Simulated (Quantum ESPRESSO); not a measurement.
# GeS: valence-band photoemission

What would valence photoemission of GeS look like, and what sets its shape?

From the literature, measured:
- Band energy, separation of the valence valley along Gamma-Y from the VBM (magnitude, approximate): 0.5 eV (ARPES, 27 eV photons; freshly cleaved single crystal; 93 K; read off the ARPES map at a single photon energy (27 eV); out-of-plane dispersion shifts the bands). “Unraveling electronic structure of GeS through ARPES and its correlation with anisotropic optical and transport behavior”, 2024, arxiv:2405.14817.

Method: DFT, PBE, plane waves, ultrasoft GBRV pseudopotentials, scalar-relativistic, in the first sound run; inputs show where later runs differ, in Quantum ESPRESSO 7.5.

**1. The structure**

Symmetry: Pnma, No. 62, orthorhombic system. Conventional cell: a = 10.481 Å, b = 3.646 Å, c = 4.299 Å, α = 90.00°, β = 90.00°, γ = 90.00°. Ge has 3 S at 2.44 to 2.45 Å nearest. Nearest to S lie 3 Ge at 2.44 to 2.45 Å. Farther neighbours and most contacts between anions are not listed.

**2. The base run: self-consistent run**

First the self-consistent run; potential, DOS and bands follow from it in later steps.

The input, scf.in:

```
&control
  calculation = 'scf'
  prefix = 'pes'
  outdir = './tmp'
  pseudo_dir = './pp'
  tprnfor = .true.
  tstress = .true.
/
&system
  ibrav = 0
  nat = 8
  ntyp = 2
  ecutwfc = 40.0
  ecutrho = 200.0
  occupations = 'smearing'
  nbnd = 60
  smearing = 'fd'
  degauss = 0.00147
/
&electrons
  conv_thr = 4.8e-08
  mixing_beta = 0.5
  electron_maxstep = 120
/
ATOMIC_SPECIES
Ge 72.6300 ge_pbe_v1.4.uspp.F.UPF
S 32.0600 s_pbe_v1.4.uspp.F.UPF
CELL_PARAMETERS angstrom
 10.481000000 0.000000000 0.000000000
 0.000000000 3.646000000 0.000000000
 0.000000000 0.000000000 4.299000000
ATOMIC_POSITIONS crystal
Ge 0.877900000 0.750000000 0.872300000
Ge 0.622100000 0.250000000 0.372300000
Ge 0.377900000 0.750000000 0.627700000
Ge 0.122100000 0.250000000 0.127700000
S 0.150500000 0.750000000 0.497700000
S 0.349500000 0.250000000 0.997700000
S 0.650500000 0.750000000 0.002300000
S 0.849500000 0.250000000 0.502300000
K_POINTS automatic
4 6 6 0 0 0
```

Started as:

```bash
$ OMP_NUM_THREADS=1 mpirun -n 4 pw.x -nk 4 -in scf.in > scf.out
```

The program printed:

```text
Program PWSCF v.7.5 starts

     This program is part of the open-source Quantum ESPRESSO suite
     for quantum simulation of materials; please cite
         "P. Giannozzi et al., J. Phys.:Condens. Matter 21 395502 (2009);
         "P. Giannozzi et al., J. Phys.:Condens. Matter 29 465901 (2017);
         "P. Giannozzi et al., J. Chem. Phys. 152 154105 (2020);
          URL
     in publications or presentations arising from this work. More details at

     Parallel version (MPI & OpenMP), running on       4 processor cores
     Number of MPI processes:                 4
     Threads/MPI process:                     1

     MPI processes distributed on     1 nodes
     46806 MiB available memory on the printing compute node when the environment starts

     Current dimensions of program PWSCF are:
     Max number of different atomic species (ntypx) = 10
     Max number of k-points (npk) =  40000
     Max angular momentum in pseudopotentials (lmaxx) =  4
     Message from routine setup:
     using ibrav=0 with symmetry is DISCOURAGED, use correct ibrav instead

     K-points division:     npool     =       4
     Subspace diagonalization in iterative solution of the eigenvalue problem:
     a serial algorithm will be used

     G-vector sticks info
     --------------------
     sticks:   dense  smooth     PW     G-vecs:    dense   smooth      PW
     Sum        2187    1725    525                52951    37905    6269

     Using Slab Decomposition

     bravais-lattice index     =            0
     lattice parameter (alat)  =      19.8062  a.u.
     unit-cell volume          =    1108.6218 (a.u.)^3
     number of atoms/cell      =            8
     number of atomic types    =            2
     number of electrons       =        80.00
     number of Kohn-Sham states=           60
     kinetic-energy cutoff     =      40.0000  Ry
     charge density cutoff     =     200.0000  Ry
     scf convergence threshold =      4.8E-08
     mixing beta               =       0.5000
     number of iterations used =            8  plain     mixing
     Exchange-correlation=  SLA  PW   PBX  PBC
                           (   1   4   3   4   0   0   0)

     celldm(1)=  19.806220  celldm(2)=   0.000000  celldm(3)=   0.000000
     celldm(4)=   0.000000  celldm(5)=   0.000000  celldm(6)=   0.000000

     crystal axes: (cart. coord. in units of alat)
               a(1) = (   1.000000   0.000000   0.000000 )
               a(2) = (   0.000000   0.347868   0.000000 )
               a(3) = (   0.000000   0.000000   0.410171 )

     reciprocal axes: (cart. coord. in units 2 pi/alat)
               b(1) = (  1.000000  0.000000  0.000000 )
               b(2) = (  0.000000  2.874657  0.000000 )
               b(3) = (  0.000000  0.000000  2.438009 )

     PseudoPot. # 1 for Ge read from file:
     ./pp/ge_pbe_v1.4.uspp.F.UPF
     Pseudo is Ultrasoft + core correction, Zval = 14.0
     Generated by new atomic code, or converted to UPF format
     Using radial grid of  873 points,  6 beta functions with:
                l(1) =   0
                l(2) =   0
                l(3) =   1
                l(4) =   1
                l(5) =   2
                l(6) =   2
     Q(r) pseudized with  8 coefficients,  rinner =    1.400   1.400   1.400
                                                       1.400   1.400

     PseudoPot. # 2 for S  read from file:
     ./pp/s_pbe_v1.4.uspp.F.UPF
     Pseudo is Ultrasoft + core correction, Zval =  6.0
     Generated by new atomic code, or converted to UPF format
     Using radial grid of  907 points,  6 beta functions with:
                l(1) =   0
                l(2) =   0
                l(3) =   1
                l(4) =   1
                l(5) =   2
                l(6) =   2
     Q(r) pseudized with  8 coefficients,  rinner =    1.300   1.300   1.300
                                                       1.300   1.300

     atomic species   valence    mass     pseudopotential
     Ge               14.00    72.63000     Ge( 1.00)
     S                 6.00    32.06000     S ( 1.00)

      8 Sym. Ops., with inversion, found ( 6 have fractional translation)

   Cartesian axes

     site n.     atom                  positions (alat units)
         1        Ge     tau(   1) = (   0.8779000   0.2609007   0.3577920  )
         2        Ge     tau(   2) = (   0.6221000   0.0869669   0.1527066  )
         3        Ge     tau(   3) = (   0.3779000   0.2609007   0.2574642  )
         4        Ge     tau(   4) = (   0.1221000   0.0869669   0.0523788  )
         5        S      tau(   5) = (   0.1505000   0.2609007   0.2041420  )
         6        S      tau(   6) = (   0.3495000   0.0869669   0.4092274  )
         7        S      tau(   7) = (   0.6505000   0.2609007   0.0009434  )
         8        S      tau(   8) = (   0.8495000   0.0869669   0.2060288  )

     number of k points=    48  Fermi-Dirac smearing, width (Ry)=  0.0015
                       cart. coord. in units 2pi/alat
        k(    1) = (   0.0000000   0.0000000   0.0000000), wk =   0.0138889
        k(    2) = (   0.0000000   0.0000000   0.4063348), wk =   0.0277778
        k(    3) = (   0.0000000   0.0000000   0.8126696), wk =   0.0277778
        k(    4) = (   0.0000000   0.0000000  -1.2190044), wk =   0.0138889
        k(    5) = (   0.0000000   0.4791095   0.0000000), wk =   0.0277778
        k(    6) = (   0.0000000   0.4791095   0.4063348), wk =   0.0555556
        k(    7) = (   0.0000000   0.4791095   0.8126696), wk =   0.0555556
        k(    8) = (   0.0000000   0.4791095  -1.2190044), wk =   0.0277778
        k(    9) = (   0.0000000   0.9582191   0.0000000), wk =   0.0277778
        k(   10) = (   0.0000000   0.9582191   0.4063348), wk =   0.0555556
        k(   11) = (   0.0000000   0.9582191   0.8126696), wk =   0.0555556
        k(   12) = (   0.0000000   0.9582191  -1.2190044), wk =   0.0277778
        k(   13) = (   0.0000000  -1.4373286   0.0000000), wk =   0.0138889
        k(   14) = (   0.0000000  -1.4373286   0.4063348), wk =   0.0277778
        k(   15) = (   0.0000000  -1.4373286   0.8126696), wk =   0.0277778
        k(   16) = (   0.0000000  -1.4373286  -1.2190044), wk =   0.0138889
[...]
k(   41) = (  -0.5000000   0.9582191   0.0000000), wk =   0.0277778
        k(   42) = (  -0.5000000   0.9582191   0.4063348), wk =   0.0555556
        k(   43) = (  -0.5000000   0.9582191   0.8126696), wk =   0.0555556
        k(   44) = (  -0.5000000   0.9582191  -1.2190044), wk =   0.0277778
        k(   45) = (  -0.5000000  -1.4373286   0.0000000), wk =   0.0138889
[...]
12.3154  13.0246  13.4367  13.6771  14.7902  14.8435  15.3476  15.6278
    15.7036  16.0766  17.1107  17.2309

          k = 0.0000 0.0000 0.8127 (  4710 PWs)   bands (ev):

   -16.8922 -16.8885 -16.8880 -16.8849 -16.8828 -16.8816 -16.8802 -16.8790
   -16.8541 -16.8531 -16.8523 -16.8508 -16.8502 -16.8498 -16.8346 -16.8325
[...]
16.0680  16.2275  17.3148  17.6537

          k = 0.0000 0.0000-1.2190 (  4716 PWs)   bands (ev):

[...]
16.8432  16.8432  16.9538  16.9538

          k = 0.0000 0.4791 0.0000 (  4752 PWs)   bands (ev):

[...]
14.9998  16.4420  17.0600  17.2330

          k = 0.0000 0.4791 0.4063 (  4728 PWs)   bands (ev):

[...]
15.5581  16.8149  16.8295  17.0415

          k = 0.0000 0.4791 0.8127 (  4739 PWs)   bands (ev):

[...]
16.2919  16.7220  16.8135  17.7462

          k = 0.0000 0.4791-1.2190 (  4700 PWs)   bands (ev):

[...]
17.0265  17.0265  17.3824  17.3825

          k = 0.0000 0.9582 0.0000 (  4734 PWs)   bands (ev):

[...]
16.5696  16.8811  16.9954  17.1760

          k = 0.0000 0.9582 0.4063 (  4741 PWs)   bands (ev):

[...]
16.1376  16.4779  17.3123  17.5266

          k = 0.0000 0.9582 0.8127 (  4742 PWs)   bands (ev):

[...]
17.0726  17.3159  17.5616  17.6371

          k = 0.0000 0.9582-1.2190 (  4754 PWs)   bands (ev):

[...]
17.7439  17.7439  18.2433  18.2434

          k = 0.0000-1.4373 0.0000 (  4746 PWs)   bands (ev):

[...]
17.5521  17.5521  18.2879  18.2880

          k = 0.0000-1.4373 0.4063 (  4736 PWs)   bands (ev):

[...]
17.4602  17.4602  18.3780  18.3781

          k = 0.0000-1.4373 0.8127 (  4758 PWs)   bands (ev):

[...]
17.5502  17.5502  18.6898  18.6898

          k = 0.0000-1.4373-1.2190 (  4764 PWs)   bands (ev):

[...]
17.2229  17.2229  17.7832  17.7832

          k = 0.2500 0.0000 0.0000 (  4722 PWs)   bands (ev):

[...]
k = 0.2500 0.0000 0.4063 (  4704 PWs)   bands (ev):

[...]
k = 0.2500 0.0000 0.8127 (  4718 PWs)   bands (ev):

[...]
k = 0.2500 0.0000-1.2190 (  4740 PWs)   bands (ev):

[...]
k = 0.2500 0.4791 0.0000 (  4740 PWs)   bands (ev):

[...]
k = 0.2500 0.4791 0.4063 (  4729 PWs)   bands (ev):

[...]
k = 0.2500 0.4791 0.8127 (  4731 PWs)   bands (ev):

[...]
k = 0.2500 0.4791-1.2190 (  4724 PWs)   bands (ev):

[...]
k = 0.2500 0.9582 0.0000 (  4745 PWs)   bands (ev):

[...]
k = 0.2500 0.9582 0.4063 (  4739 PWs)   bands (ev):

[...]
k = 0.2500 0.9582 0.8127 (  4741 PWs)   bands (ev):

[...]
k = 0.2500 0.9582-1.2190 (  4750 PWs)   bands (ev):

[...]
k = 0.2500-1.4373 0.0000 (  4724 PWs)   bands (ev):

[...]
k = 0.2500-1.4373 0.4063 (  4752 PWs)   bands (ev):

[...]
k = 0.2500-1.4373 0.8127 (  4752 PWs)   bands (ev):

[...]
k = 0.2500-1.4373-1.2190 (  4760 PWs)   bands (ev):

[...]
k =-0.5000 0.0000 0.0000 (  4744 PWs)   bands (ev):

[...]
k =-0.5000 0.0000 0.4063 (  4712 PWs)   bands (ev):

[...]
k =-0.5000 0.0000 0.8127 (  4730 PWs)   bands (ev):

[...]
k =-0.5000 0.0000-1.2190 (  4724 PWs)   bands (ev):

[...]
k =-0.5000 0.4791 0.0000 (  4722 PWs)   bands (ev):

[...]
k =-0.5000 0.4791 0.4063 (  4730 PWs)   bands (ev):

[...]
k =-0.5000 0.4791 0.8127 (  4746 PWs)   bands (ev):

[...]
k =-0.5000 0.4791-1.2190 (  4740 PWs)   bands (ev):

[...]
k =-0.5000 0.9582 0.0000 (  4764 PWs)   bands (ev):

[...]
16.6546  16.6546  17.5412  17.5412

          k =-0.5000 0.9582 0.4063 (  4746 PWs)   bands (ev):

[...]
16.6104  16.6104  16.9877  16.9878

          k =-0.5000 0.9582 0.8127 (  4742 PWs)   bands (ev):

[...]
16.8081  16.8081  17.4728  17.4728

          k =-0.5000 0.9582-1.2190 (  4740 PWs)   bands (ev):

[...]
17.0109  17.0109  18.0048  18.0050

          k =-0.5000-1.4373 0.0000 (  4708 PWs)   bands (ev):

[...]
17.6568  17.6568  17.6569  17.6569

          k =-0.5000-1.4373 0.4063 (  4732 PWs)   bands (ev):

[...]
18.1972  18.1972  18.1972  18.1972

          k =-0.5000-1.4373 0.8127 (  4748 PWs)   bands (ev):

[...]
13.5365  13.5365  13.5365  13.5365  15.4849  15.4849  15.4849  15.4849
    17.4794  17.4794  17.4794  17.4794

          k =-0.5000-1.4373-1.2190 (  4784 PWs)   bands (ev):

   -16.8916 -16.8916 -16.8916 -16.8916 -16.8751 -16.8751 -16.8751 -16.8751
   -16.8550 -16.8550 -16.8550 -16.8550 -16.8448 -16.8448 -16.8448 -16.8448
   -16.8245 -16.8245 -16.8245 -16.8245  -5.0863  -5.0863  -5.0863  -5.0863
    -0.5178  -0.5178  -0.5178  -0.5178   2.7465   2.7465   2.7465   2.7465
     3.3416   3.3416   3.3416   3.3416   6.0696   6.0696   6.0696   6.0696
    10.3468  10.3468  10.3468  10.3468  12.3816  12.3816  12.3816  12.3816
    14.5939  14.5939  14.5939  14.5939  15.3966  15.3966  15.3966  15.3966
    17.1092  17.1092  17.1092  17.1092

     the Fermi energy is     8.2069 ev

!    total energy              =    -951.14652158 Ry
     estimated scf accuracy    <          4.5E-09 Ry
     smearing contrib. (-TS)   =      -0.00000000 Ry
     internal energy E=F+TS    =    -951.14652158 Ry

     The total energy is F=E-TS. E is the sum of the following terms:
     one-electron contribution =    -548.74559920 Ry
     hartree contribution      =     338.44679397 Ry
     xc contribution           =    -266.77583489 Ry
     ewald contribution        =    -474.07188147 Ry

     convergence has been achieved in   8 iterations

     Forces acting on atoms (cartesian axes, Ry/au):

     atom    1 type  1   force =     0.00403288   -0.00000000    0.00450591
     atom    2 type  1   force =    -0.00403288    0.00000000    0.00450591
     atom    3 type  1   force =     0.00403288    0.00000000   -0.00450591
     atom    4 type  1   force =    -0.00403288    0.00000000   -0.00450591
     atom    5 type  2   force =    -0.00230844    0.00000000    0.00461457
     atom    6 type  2   force =     0.00230844    0.00000000    0.00461457
     atom    7 type  2   force =    -0.00230844    0.00000000   -0.00461457
     atom    8 type  2   force =     0.00230844    0.00000000   -0.00461457

     Total force =     0.015898     Total SCF correction =     0.000256

     Computing stress (Cartesian axis) and pressure

          total   stress  (Ry/bohr**3)                   (kbar)     P=       23.63
   0.00014640   0.00000000   0.00000000           21.54        0.00        0.00
   0.00000000   0.00017366   0.00000000            0.00       25.55        0.00
   0.00000000   0.00000000   0.00016184            0.00        0.00       23.81

     XML data file, charge density, pseudopotentials, collected wavefunctions

     Called by init_run:

     Called by electrons:

     Called by c_bands:

     Called by *egterg:

     Called by h_psi:
                                        0.00s GPU  (     552 calls)

     General routines

     Parallel routines

=------------------------------------------------------------------------------=
   JOB DONE.
=------------------------------------------------------------------------------=
```

Elapsed: 74 s, on 4 MPI ranks of Arm Neoverse V1, shared host; 4.9 min of CPU time.

A gap read on the k-mesh alone can miss the band edges.

Numbers from this step:

```yaml
free_energy: -12941.0077 eV
fermi_energy: 8.207 eV
pressure: 2.363 GPa
gap_on_the_k_mesh: 1.128 eV
```

At this level the gap is 1.13 eV on the k-mesh of the self-consistent run, which can miss the band edges.

(Continued in part 2 of 13.)

[Logs are printed without paths, hosts, clocks, repeated set-up lines and the standing remarks that a program may print on its own settings, such as how far it seeks lower states.]

[Hosts, paths, dates, database ids (printed as entryN), source tags and the programs' standing remarks are cut or masked in the printed files.]

[Maps of the electrostatic potential energy from the unnamed code leave out the sawtooth potential of an applied field or a dipole correction, so their vacuum need not be flat; work functions include it.]

[Peak lists hold at most the 14 tallest peaks of each spectrum; further lines can be left out.]
